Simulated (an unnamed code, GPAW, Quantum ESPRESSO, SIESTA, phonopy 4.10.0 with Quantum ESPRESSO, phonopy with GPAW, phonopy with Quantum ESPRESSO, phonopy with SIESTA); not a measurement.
## Sn: heat capacity C_V against temperature, fitted and tested on a withheld row

The database entry behind the starting cell differs from later determinations by our own check (about 0.3 % short, nanocrystals), so it need not match the best structure at ambient conditions.

System: Sn, 2 Sn in the cell, space group Fd-3m. Cell as run: a = 4.660, b = 4.660, c = 4.660 Å, angles 60.0, 60.0, 60.0°, 2 atoms.

Method: DFT PBE, plane waves, GBRV ultrasoft pseudopotentials (phonopy 4.10.0 with Quantum ESPRESSO 7.5). Settings shared by all rows: X PBE, P GBRV ultrasoft, cutoff 40 Ry, smearing width 0.00735 Ry, 5×5×5 k-mesh, own relaxed cell on, 2×2×2 supercell, displacement 0.02 Å, n displaced cells 1. These are harmonic frequencies at zero temperature: anharmonic shifts and linewidths and thermal expansion are left out.

Harmonic thermodynamic functions per atom, summed by phonopy over a mesh off the zone centre; melting is ignored.

The table, with one value held back:

| temperature (K) | heat capacity C_V (J/mol-atom/K) |
| --- | --- |
| 0 | 0.00 |
| 50 | 11.68 |
| 100 | 19.16 |
| 200 | 23.20 |
| 300 | 24.14 |
| 400 | 24.48 |
| 500 | 24.65 |
| 600 | 24.74 |
| 700 | 24.79 |
| 800 | 24.83 |
| 900 | 24.85 |
| 1000 | ? |

**Question.** What heat capacity C_V should the row at temperature = 1000 K hold? Fit a suitable law to the other rows.

**Law.** At high temperature the harmonic heat capacity approaches 3R as C_V = 3R (1 − Θ²/20T² + b/T⁴), a parabola in 1/T², with Θ the second-moment Debye temperature. Only rows above 0.85 × 3R are used. In symbols, C_V = c0 + c1 w + c2 w², w = 10⁴/T², with heat capacity C_V in J/mol-atom/K.

**Fit.** Least squares on 8 rows gives c0 = 24.9437, c1 = -7.4714 and c2 = 1.9881.

| temperature (K) | w | computed | fit | computed − fit |
| --- | --- | --- | --- | --- |
| 200 | 0.25 | 23.20 | 23.200 | 0.000 |
| 300 | 0.11111 | 24.14 | 24.138 | 0.002 |
| 400 | 0.0625 | 24.48 | 24.485 | -0.005 |
| 500 | 0.04 | 24.65 | 24.648 | 0.002 |
| 600 | 0.027778 | 24.74 | 24.738 | 0.002 |
| 700 | 0.020408 | 24.79 | 24.792 | -0.002 |
| 800 | 0.015625 | 24.83 | 24.827 | 0.003 |
| 900 | 0.012346 | 24.85 | 24.852 | -0.002 |

The intercept, 24.94, stands against 3R = 24.94 J/(mol K). From the linear term, Θ = √(−20 × 10⁴ c1 / c0) = 245 K.

**Prediction.** At temperature = 1000 K, w = 0.01, so the law predicts 24.869 J/mol-atom/K. The computed value is 24.87 J/mol-atom/K, within one unit of its last digit of the prediction. The row lies beyond the fitted rows, so this is an extrapolation. The miss is of the size of the rounding of the printed values.

Measured cost: 13 min on 8 threads of Arm Neoverse V1, shared host (Quantum ESPRESSO, forces on displaced supercells, PBE, Sn, 2 atoms in the unit cell, k-mesh 5×5×5, supercell 2×2×2).

[Hosts, paths, dates, database ids (printed as entryN), source tags and the programs' standing remarks are cut or masked in the printed files.]
